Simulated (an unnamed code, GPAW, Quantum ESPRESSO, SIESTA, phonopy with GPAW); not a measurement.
**H (Fm-3m): bases and programs for finite displacements**

Aim: the phonons of H (Fm-3m) from the forces of several programs and bases.

Main program and level: unnamed code; DFT LDA, scalar-relativistic, plane waves, PAW (first level).

## Step 1: The starting structure

Symmetry: Fm-3m, No. 225, cubic system. Conventional cell: a = 5.429 Å, b = 5.429 Å, c = 5.429 Å, α = 90.00°, β = 90.00°, γ = 90.00°. H has 12 H at 3.84 Å nearest.

## Step 2: A probe with smearing

A cheap run with smearing and empty bands tells whether the crystal has a gap and keeps its moments, which sets the smearing width and the k meshes later on.

input.yaml reads:

```yaml
crystal:
  lattice:
    - [-2.714276, 0.0, 2.714276]
    - [0.0, 2.714276, 2.714276]
    - [-2.714276, 2.714276, 0.0]
  atoms:
    - { symbol: H, position: [0.0, 0.0, 0.0], spin: 1.0 }
kpoints:
  mp_grid: { grid: [6, 6, 6] }
hamiltonian:
  xc: lda
scf:
  occupations: { method: gaussian, width: 0.1 }
  lower_state_search: "off"
output:
  forces: true
  stress: true
  eigenvalues: true
  populations: true
magnetization:
  spin_polarized: true
```

The run is started by

```sh
dft run input.yaml --threads 4 --pin off --max-ram 9216MiB --backend cpu --events-out ev --progress --plain --runs-dir out
```

Numbers of over 12 decimals in the logs are rounded to 6 here.

Output:

```text
Engine: dft, x86_64-unknown-linux-gnu
Pseudopotentials: kind: paw
Pseudopotential: H, paw, valence charge 1, recommended cutoff 420 eV (normal), H.paw
Functional definition: SPW92
  exchange = slater_x
  correlation = pw_c
Crystal: 1 atoms, lattice volume = 39.994 Å³
Basis set: ecut = 420 eV, 749 PW (Γ)
Bands: 5, of which v1, the nominal top of the filled ones, is band 1 counted from 1 (0 counted from 0)
Symmetry: 48 space group operations
Space group: Fm-3m (ITA 225), of the structure as read, at distance tolerance 3.4e-5 Å
Magnetic group: BNS 225.116 (UNI 1618), of the structure as read, at distance tolerance 3.4e-5 Å
k-points: 16 of 216
Non-local potential: H, projectors of the file, l = 0: 2, l = 1: 1
PAW form: soft (Blöchl's): semilocal exchange-correlation on the pseudo side does not see the compensation charge
PAW one-centre angular grid: H, 110 points (default); XC on 64 Gauss nodes
[...]
E_ewald      = -6.080847
  E_smearing   = -0.000000  (= −TS)
  E_closure    = -0.000000  (closes the sum)
  Σ components = -13.049494   (vs F -13.049494, Δ=0.00e0)
--- Forces (eV/Å), atoms counted from 1 ---
  atom   1  H      0.00000000     0.00000000     0.00000000
  max |Σ_I F_I| component: 1.24e-34 eV/Å
--- Stress (GPa, compression-positive) ---
       -0.147672       0.000000       0.000000
       -0.000000      -0.147672      -0.000000
       -0.000000      -0.000000      -0.147672
  P = ⅓ Tr σ = -0.1477 GPa (-1.477 kbar)
--- Band table (eV; the first three rows and the last of 32) ---
  k-point 0 ↑: bands = ["-7.6803", "2.5136", "9.7730", "9.7730", "9.7730"]
  k-point 1 ↑: bands = ["-7.4598", "2.0502", "7.6622", "9.1913", "9.1913"]
  k-point 2 ↑: bands = ["-6.9439", "0.9899", "5.7712", "8.6972", "8.6972"]
  k-point 15 ↓: bands = ["-0.9172", "3.4487", "4.7462", "5.1398", "10.4645"]
--- Löwdin populations: 1 site ---
  site symbol       q [e]    m [muB]
     0      H      0.9997     0.9997
  spilling = 0.000308 (of n_electrons = 1.000000)
[key lines of the parts left out:]
SCF converged after 16 iterations
Magnetization: 1.0000 μB (1.0000 up, 0.0000 down)
Free energy (F): -13.049494 eV
Fermi energy:    -5.075865 eV
```

Run time: 0.62 s. Hardware: 4 threads of Intel Xeon Platinum 8259CL at 2.50GHz (Skylake/Cascade Lake), shared host; peak memory 0.29 GiB; 1.5 s of CPU time.

Worked out from the results:

```yaml
site_moments: 0.9470 μB
pressure: -0.1477 GPa
gap_on_the_k_mesh: 2.459 eV
volume_per_atom: 39.99 Å³
```

A gap of 2.5 eV opens on this mesh, so the crystal is taken as an insulator; the start stands at -0.15 GPa.

## Step 3: Relaxation

Harmonic phonons need atoms free of forces, and the cell at zero pressure is wanted, so the reference level first brings cell and atoms to rest.

input.yaml, the sections that differ from step 2:

```yaml
crystal:
  lattice:
    - [-2.714276, 0.0, 2.714276]
    - [0.0, 2.714276, 2.714276]
    - [-2.714276, 2.714276, 0.0]
  atoms:
    - { symbol: H, position: [0.0, 0.0, 0.0], spin: 1.04 }
kpoints:
  mp_grid: { grid: [8, 8, 8] }
scf:
  occupations: { method: gaussian, width: 0.02 }
relax:
  adjacent_minimum: "off"
  f_tol: 0.005
  max_steps: 80
  cell: { stress_tol: 0.05 }
# hamiltonian, output, magnetization: as in step 2
```

Output:

```text
[...]
Crystal: 1 atoms, lattice volume = 39.994 Å³
Basis set: ecut = 420 eV, 749 PW (Γ)
Bands: 6, of which v1, the nominal top of the filled ones, is band 1 counted from 1 (0 counted from 0)
Symmetry: 48 space group operations
[...]
k-points: 29 of 512
[...]
Starting moments: Σ|m| = 1.04 μB on 1 of 1 site
[...]
SCF iter  16: F=-13.049492 eV  HF=-13.049492 eV  |F-HF|=1.07e-14  |Δ(HF+E_count)|=  3.55e-15  Δρ=7.79e-15 (↑7.79e-15 ↓4.50e-18)  dr2=2.60e-26  dr2_m=5.56e-27  M=1.000 μB ∫|m|=1.000 μB  ethr=1.00e-12  ⟨swp⟩=1.0  Hψ=816  notcnv=0
SCF 1 converged in 16 iterations: F = -13.049492 eV  dr2 = 2.60e-26
[...]
relax step   1: F+E_penalty+E_count = -13.04949191 eV  Δ(F+E_penalty+E_count) = +0.000e0 eV  max|allowed force component| = 0.000e0 eV/Å  Δτ_max = 0.0000 Å  P = -0.148 GPa  Ω = 39.994 Å³  (16 SCF iters, accepted)
[...]
relax step   2: F+E_penalty+E_count = -13.04978333 eV  Δ(F+E_penalty+E_count) = -2.914e-4 eV  max|allowed force component| = 0.000e0 eV/Å  Δτ_max = 0.0000 Å  P = -0.147 GPa  Ω = 39.746 Å³  energy of the carried Pulay correction = +6.338e-5 eV  (5 SCF iters, dr2 threshold 5.46e-8 eV, accepted)
[...]
relax step   4: F+E_penalty+E_count = -13.06114224 eV  Δ(F+E_penalty+E_count) = -4.963e-3 eV  max|allowed force component| = 0.000e0 eV/Å  Δτ_max = 0.0000 Å  P = -0.075 GPa  Ω = 29.197 Å³  energy of the carried Pulay correction = +3.186e-3 eV  (5 SCF iters, dr2 threshold 4.24e-8 eV, accepted)
[...]
relax step   6: F+E_penalty+E_count = -13.06267776 eV  Δ(F+E_penalty+E_count) = +4.198e-4 eV  max|allowed force component| = 0.000e0 eV/Å  Δτ_max = 0.0000 Å  P = -0.013 GPa  Ω = 26.821 Å³  energy of the carried Pulay correction = +4.026e-3 eV  (6 SCF iters, accepted)
[...]
relax step   8: F+E_penalty+E_count = -13.06122250 eV  Δ(F+E_penalty+E_count) = +1.594e-3 eV  max|allowed force component| = 0.000e0 eV/Å  Δτ_max = 0.0000 Å  P = -0.057 GPa  Ω = 26.489 Å³  stress off target by 5.71e-2 GPa  SCF on the basis re-selected at this cell (its energy is not comparable with the rows above)  (5 SCF iters)
[...]
relax step  10: F+E_penalty+E_count = -13.06191081 eV  Δ(F+E_penalty+E_count) = +1.231e-4 eV  max|allowed force component| = 0.000e0 eV/Å  Δτ_max = 0.0000 Å  P = -0.001 GPa  Ω = 25.292 Å³  energy of the carried Pulay correction = +4.612e-4 eV  (7 SCF iters, accepted)
[...]
relax step  11: F+E_penalty+E_count = -13.06148538 eV  Δ(F+E_penalty+E_count) = +4.254e-4 eV  max|allowed force component| = 0.000e0 eV/Å  Δτ_max = 0.0000 Å  P = -0.011 GPa  Ω = 25.292 Å³  stress off target by 1.07e-2 GPa  SCF on the basis re-selected at this cell (its energy is not comparable with the rows above)  (4 SCF iters)
[...]
SCF converged after 4 iterations
Magnetization: 1.0000 μB (1.0000 up, 0.0000 down)
Absolute magnetization: 1.0000 μB (∫|ρ↑−ρ↓|)
[...]
Per-site moments (μB) at R_I (Å): [(0.911250, 1.359117)]
Free energy (F): -13.061485 eV
[...]
Internal energy: -13.061485 eV  (E = F + TS)
E sigma→0 (E₀):  -13.061485 eV
Fermi energy:    -4.900644 eV
[...]
--- Stress (GPa, compression-positive) ---
       -0.010660      -0.000000      -0.000000
       -0.000000      -0.010660       0.000000
       -0.000000       0.000000      -0.010660
  P = ⅓ Tr σ = -0.0107 GPa (-0.107 kbar)
--- Band table (eV; the first three rows and the last of 58) ---
[...]
--- Relaxed structure (9 steps of the walk, 9 accepted, 2 SCFs on fresh bases) ---
  F+E_penalty+E_count = -13.06148538 eV   max|allowed force component| = 0.000e0 eV/Å   (the final SCF, on the basis selected at the relaxed cell)
  cell:  # Å, volume = 25.2920 Å³
    - [-2.329796, 0, 2.329796]
    - [0, 2.329796, 2.329796]
    - [-2.329796, 2.329796, 0]
  atoms:
    - { symbol: H, position: [0.0, 0.0, 0.0] }
--- Löwdin populations: 1 site ---
  site symbol       q [e]    m [muB]
     0      H      0.9991     0.9991
  spilling = 0.000926 (of n_electrons = 1.000000)
```

It took 4.6 s on 4 threads; peak memory 0.33 GiB.

The steps of the relaxation:

| step | energy less that of the first step (eV) | largest force component (eV/Å) | pressure (GPa) | volume (Å³) |
| --- | --- | --- | --- | --- |
| 1 | 0.0000 | 0.0000 | -0.15 | 39.99 |
| 2 | -0.0003 | 0.0000 | -0.15 | 39.75 |
| 3 | -0.0067 | 0.0000 | -0.13 | 34.20 |
| 4 | -0.0116 | 0.0000 | -0.07 | 29.20 |
| 5 | -0.0136 | 0.0000 | 0.08 | 24.71 |
| 6 | -0.0132 | 0.0000 | -0.01 | 26.82 |
| 7 | -0.0133 | 0.0000 | 0.00 | 26.49 |
| 8* | -0.0117 | 0.0000 | -0.06 | 26.49 |
| 9 | -0.0125 | 0.0000 | 0.02 | 24.91 |
| 10 | -0.0124 | 0.0000 | 0.00 | 25.29 |
| 11* | -0.0120 | 0.0000 | -0.01 | 25.29 |

Relaxation steps marked * repeat the geometry before them on a plane-wave basis chosen anew for their cell, so energy and pressure can jump there.

| cell as run | before | after | change |
| --- | --- | --- | --- |
| a (Å) | 3.839 | 3.295 | -14.2 % |
| b (Å) | 3.839 | 3.295 | -14.2 % |
| c (Å) | 3.839 | 3.295 | -14.2 % |
| volume (Å³/atom) | 39.99 | 25.29 | -36.8 % |

Final coordinates:

```
H
1.0
    -2.32980    0.00000    2.32980
     0.00000    2.32980    2.32980
    -2.32980    2.32980    0.00000
H
1
Direct
  0.00000 0.00000 0.00000
```

Worked out from the results:

| Property | Result |
| --- | --- |
| site moments | 0.9113 μB |
| pressure | -0.01066 GPa |
| gap on the k-mesh | 1.159 eV |
| volume per atom | 25.29 Å³ |

## Step 4: Relaxation

The search is taken up again from its last cell.

input.yaml, the sections that differ from step 3:

```yaml
crystal:
  lattice:
    - [-2.3297961901, 0.0, 2.3297961901]
    - [0.0, 2.3297961901, 2.3297961901]
    - [-2.3297961901, 2.3297961901, 0.0]
  atoms:
    - { symbol: H, position: [0.0, 0.0, 0.0], spin: 1.0 }
output:
  forces: true
  stress: true
  eigenvalues: true
  populations: true
  write_density: true
  write_potential: true
  elf: true
  volumetric_format: npy
# kpoints, hamiltonian, scf, magnetization, relax: as in step 3
```

Output:

```text
[...]
Crystal: 1 atoms, lattice volume = 25.292 Å³
Basis set: ecut = 420 eV, 531 PW (Γ)
Bands: 5, of which v1, the nominal top of the filled ones, is band 1 counted from 1 (0 counted from 0)
Symmetry: 48 space group operations
[...]
k-points: 29 of 512
[...]
Starting moments: Σ|m| = 1 μB on 1 of 1 site
[...]
SCF iter  16: F=-13.061485 eV  HF=-13.061485 eV  |F-HF|=1.24e-14  |Δ(HF+E_count)|=  1.24e-14  Δρ=6.23e-15 (↑6.23e-15 ↓4.47e-18)  dr2=4.49e-27  dr2_m=2.25e-27  M=1.000 μB ∫|m|=1.000 μB  ethr=1.00e-12  ⟨swp⟩=1.0  Hψ=696  notcnv=0
SCF 1 converged in 16 iterations: F = -13.061485 eV  dr2 = 4.49e-27
[...]
relax step   1: F+E_penalty+E_count = -13.06148538 eV  Δ(F+E_penalty+E_count) = +0.000e0 eV  max|allowed force component| = 0.000e0 eV/Å  Δτ_max = 0.0000 Å  P = -0.011 GPa  Ω = 25.292 Å³  (16 SCF iters, accepted)
[...]
eigensolver tolerance schedule: the retry pair's looser diagonalisation over-reported the residual by 1656426.73 of it (diagonalisation noise at an unbounded share of the residual, at the tolerance the schedule requests for it); recorded, not acted on — ethr = c·dr2/N_el stays at c = 1.0e-1
[...]
SCF 2 converged in 2 iterations: F = -13.061485 eV  dr2 = 9.77e-15
relax step   2: F+E_penalty+E_count = -13.06148538 eV  Δ(F+E_penalty+E_count) = +3.553e-15 eV  max|allowed force component| = 0.000e0 eV/Å  Δτ_max = 0.0000 Å  P = -0.011 GPa  Ω = 25.292 Å³  stress off target by 1.07e-2 GPa  SCF on the basis re-selected at this cell (its energy is not comparable with the rows above)  (2 SCF iters)
[...]
SCF converged after 2 iterations
Magnetization: 1.0000 μB (1.0000 up, 0.0000 down)
Absolute magnetization: 1.0000 μB (∫|ρ↑−ρ↓|, with the PAW one-centre terms)
[...]
Per-site moments (μB) at R_I (Å): [(0.911250, 1.359117)]
Free energy (F): -13.061485 eV
[...]
Internal energy: -13.061485 eV  (E = F + TS)
E sigma→0 (E₀):  -13.061485 eV
Fermi energy:    -4.900644 eV
[...]
--- Stress (GPa, compression-positive) ---
       -0.010660      -0.000000      -0.000000
        0.000000      -0.010660      -0.000000
        0.000000      -0.000000      -0.010660
  P = ⅓ Tr σ = -0.0107 GPa (-0.107 kbar)
--- Band table (eV; the first three rows and the last of 58) ---
[...]
--- Relaxed structure (1 steps of the walk, 1 accepted, 1 SCFs on fresh bases) ---
[...]
cell:  # Å, volume = 25.2920 Å³
    - [-2.3297961901, 0.0, 2.3297961901]
    - [0.0, 2.3297961901, 2.3297961901]
    - [-2.3297961901, 2.3297961901, 0.0]
  atoms:
    - { symbol: H, position: [0.0, 0.0, 0.0] }
--- Löwdin populations: 1 site ---
  site symbol       q [e]    m [muB]
     0      H      0.9991     0.9991
  spilling = 0.000926 (of n_electrons = 1.000000)
```

The job ended after 0.91 s (4 threads; peak memory 0.31 GiB).

Little changed from the start: no atom moved by 0.005 Å and no cell edge by 0.1 %.

## Step 5: Tight relaxation

Linear response wants forces and stress near zero, so the relaxation is tightened.

input.yaml: that of step 4 with these lines changed.

```diff
@@ -26,4 +26,4 @@
   adjacent_minimum: "off"
-  f_tol: 0.005
-  max_steps: 80
-  cell: { stress_tol: 0.05 }
+  f_tol: 0.001
+  max_steps: 60
+  cell: { stress_tol: 0.01 }
```

Output:

```text
[...]
Crystal: 1 atoms, lattice volume = 25.292 Å³
Basis set: ecut = 420 eV, 531 PW (Γ)
Bands: 5, of which v1, the nominal top of the filled ones, is band 1 counted from 1 (0 counted from 0)
Symmetry: 48 space group operations
[...]
k-points: 29 of 512
[...]
Starting moments: Σ|m| = 1 μB on 1 of 1 site
[...]
SCF iter  16: F=-13.061485 eV  HF=-13.061485 eV  |F-HF|=1.24e-14  |Δ(HF+E_count)|=  1.24e-14  Δρ=6.23e-15 (↑6.23e-15 ↓4.47e-18)  dr2=4.49e-27  dr2_m=2.25e-27  M=1.000 μB ∫|m|=1.000 μB  ethr=1.00e-12  ⟨swp⟩=1.0  Hψ=696  notcnv=0
SCF 1 converged in 16 iterations: F = -13.061485 eV  dr2 = 4.49e-27
[...]
relax step   1: F+E_penalty+E_count = -13.06148538 eV  Δ(F+E_penalty+E_count) = +0.000e0 eV  max|allowed force component| = 0.000e0 eV/Å  Δτ_max = 0.0000 Å  P = -0.011 GPa  Ω = 25.292 Å³  (16 SCF iters, accepted)
[...]
relax step   2: F+E_penalty+E_count = -13.06148997 eV  Δ(F+E_penalty+E_count) = -4.588e-6 eV  max|allowed force component| = 0.000e0 eV/Å  Δτ_max = 0.0000 Å  P = -0.010 GPa  Ω = 25.282 Å³  energy of the carried Pulay correction = +3.959e-6 eV  (4 SCF iters, accepted)
[...]
relax step   4: F+E_penalty+E_count = -13.06149638 eV  Δ(F+E_penalty+E_count) = +6.934e-5 eV  max|allowed force component| = 0.000e0 eV/Å  Δτ_max = 0.0000 Å  P = -0.002 GPa  Ω = 25.110 Å³  stress off target by 2.41e-3 GPa  SCF on the basis re-selected at this cell (its energy is not comparable with the rows above)  (5 SCF iters)
[...]
SCF converged after 5 iterations
an eigenvalue changed by more than its tolerance at an iteration that met the thresholds in force, so the SCF went on 1 time: the last check found none over its tolerance
Magnetization: 1.0000 μB (1.0000 up, 0.0000 down)
Absolute magnetization: 1.0000 μB (∫|ρ↑−ρ↓|, with the PAW one-centre terms)
[...]
Per-site moments (μB) at R_I (Å): [(0.910627, 1.355853)]
Free energy (F): -13.061496 eV
[...]
Internal energy: -13.061496 eV  (E = F + TS)
E sigma→0 (E₀):  -13.061496 eV
Fermi energy:    -4.895913 eV
[...]
--- Stress (GPa, compression-positive) ---
       -0.002411      -0.000000      -0.000000
       -0.000000      -0.002411       0.000000
       -0.000000       0.000000      -0.002411
  P = ⅓ Tr σ = -0.0024 GPa (-0.024 kbar)
--- Band table (eV; the first three rows and the last of 58) ---
[...]
--- Relaxed structure (3 steps of the walk, 3 accepted, 1 SCFs on fresh bases) ---
[...]
cell:  # Å, volume = 25.1103 Å³
    - [-2.324201, 0, 2.324201]
    - [0, 2.324201, 2.324201]
    - [-2.324201, 2.324201, 0]
  atoms:
    - { symbol: H, position: [0.0, 0.0, 0.0] }
--- Löwdin populations: 1 site ---
  site symbol       q [e]    m [muB]
     0      H      0.9991     0.9991
  spilling = 0.000946 (of n_electrons = 1.000000)
```

Elapsed: 1.6 s, on 4 threads; peak memory 0.31 GiB.

Step by step:

| step | energy less that of the first step (eV) | largest force component (eV/Å) | pressure (GPa) | volume (Å³) |
| --- | --- | --- | --- | --- |
| 1 | 0.0000 | 0.0000 | -0.01 | 25.29 |
| 2 | 0.0000 | 0.0000 | -0.01 | 25.28 |
| 3 | -0.0001 | 0.0000 | 0.00 | 25.11 |
| 4* | 0.0000 | 0.0000 | 0.00 | 25.11 |

Relaxation steps marked * repeat the geometry before them on a plane-wave basis chosen anew for their cell, so energy and pressure can jump there.

| conventional cell, symmetrised | before | after | change |
| --- | --- | --- | --- |
| a (Å) | 4.660 | 4.648 | -0.2 % |
| b (Å) | 4.660 | 4.648 | -0.2 % |
| c (Å) | 4.660 | 4.648 | -0.2 % |
| volume (Å³/atom) | 25.29 | 25.11 | -0.7 % |

The relaxed structure:

```
H
1.0
    -2.32420    0.00000    2.32420
     0.00000    2.32420    2.32420
    -2.32420    2.32420    0.00000
H
1
Direct
  0.00000 0.00000 0.00000
```

Worked out from the results:

```yaml
site_moments: 0.9106 μB
pressure: -0.002411 GPa
gap_on_the_k_mesh: 1.134 eV
volume_per_atom: 25.11 Å³
```

The pressure is down to 0.002 GPa, small enough for phonons.

[end of part 1 of 3]

[Host names and launcher messages were left out of these logs when they were recorded.]

[Logs are printed without paths, hosts, clocks, repeated set-up lines and the standing remarks that a program may print on its own settings, such as how far it seeks lower states.]

[Hosts, paths, dates, database ids (printed as entryN), source tags and the programs' standing remarks are cut or masked in the printed files.]

[This study's Quantum ESPRESSO runs used version 7.5.]
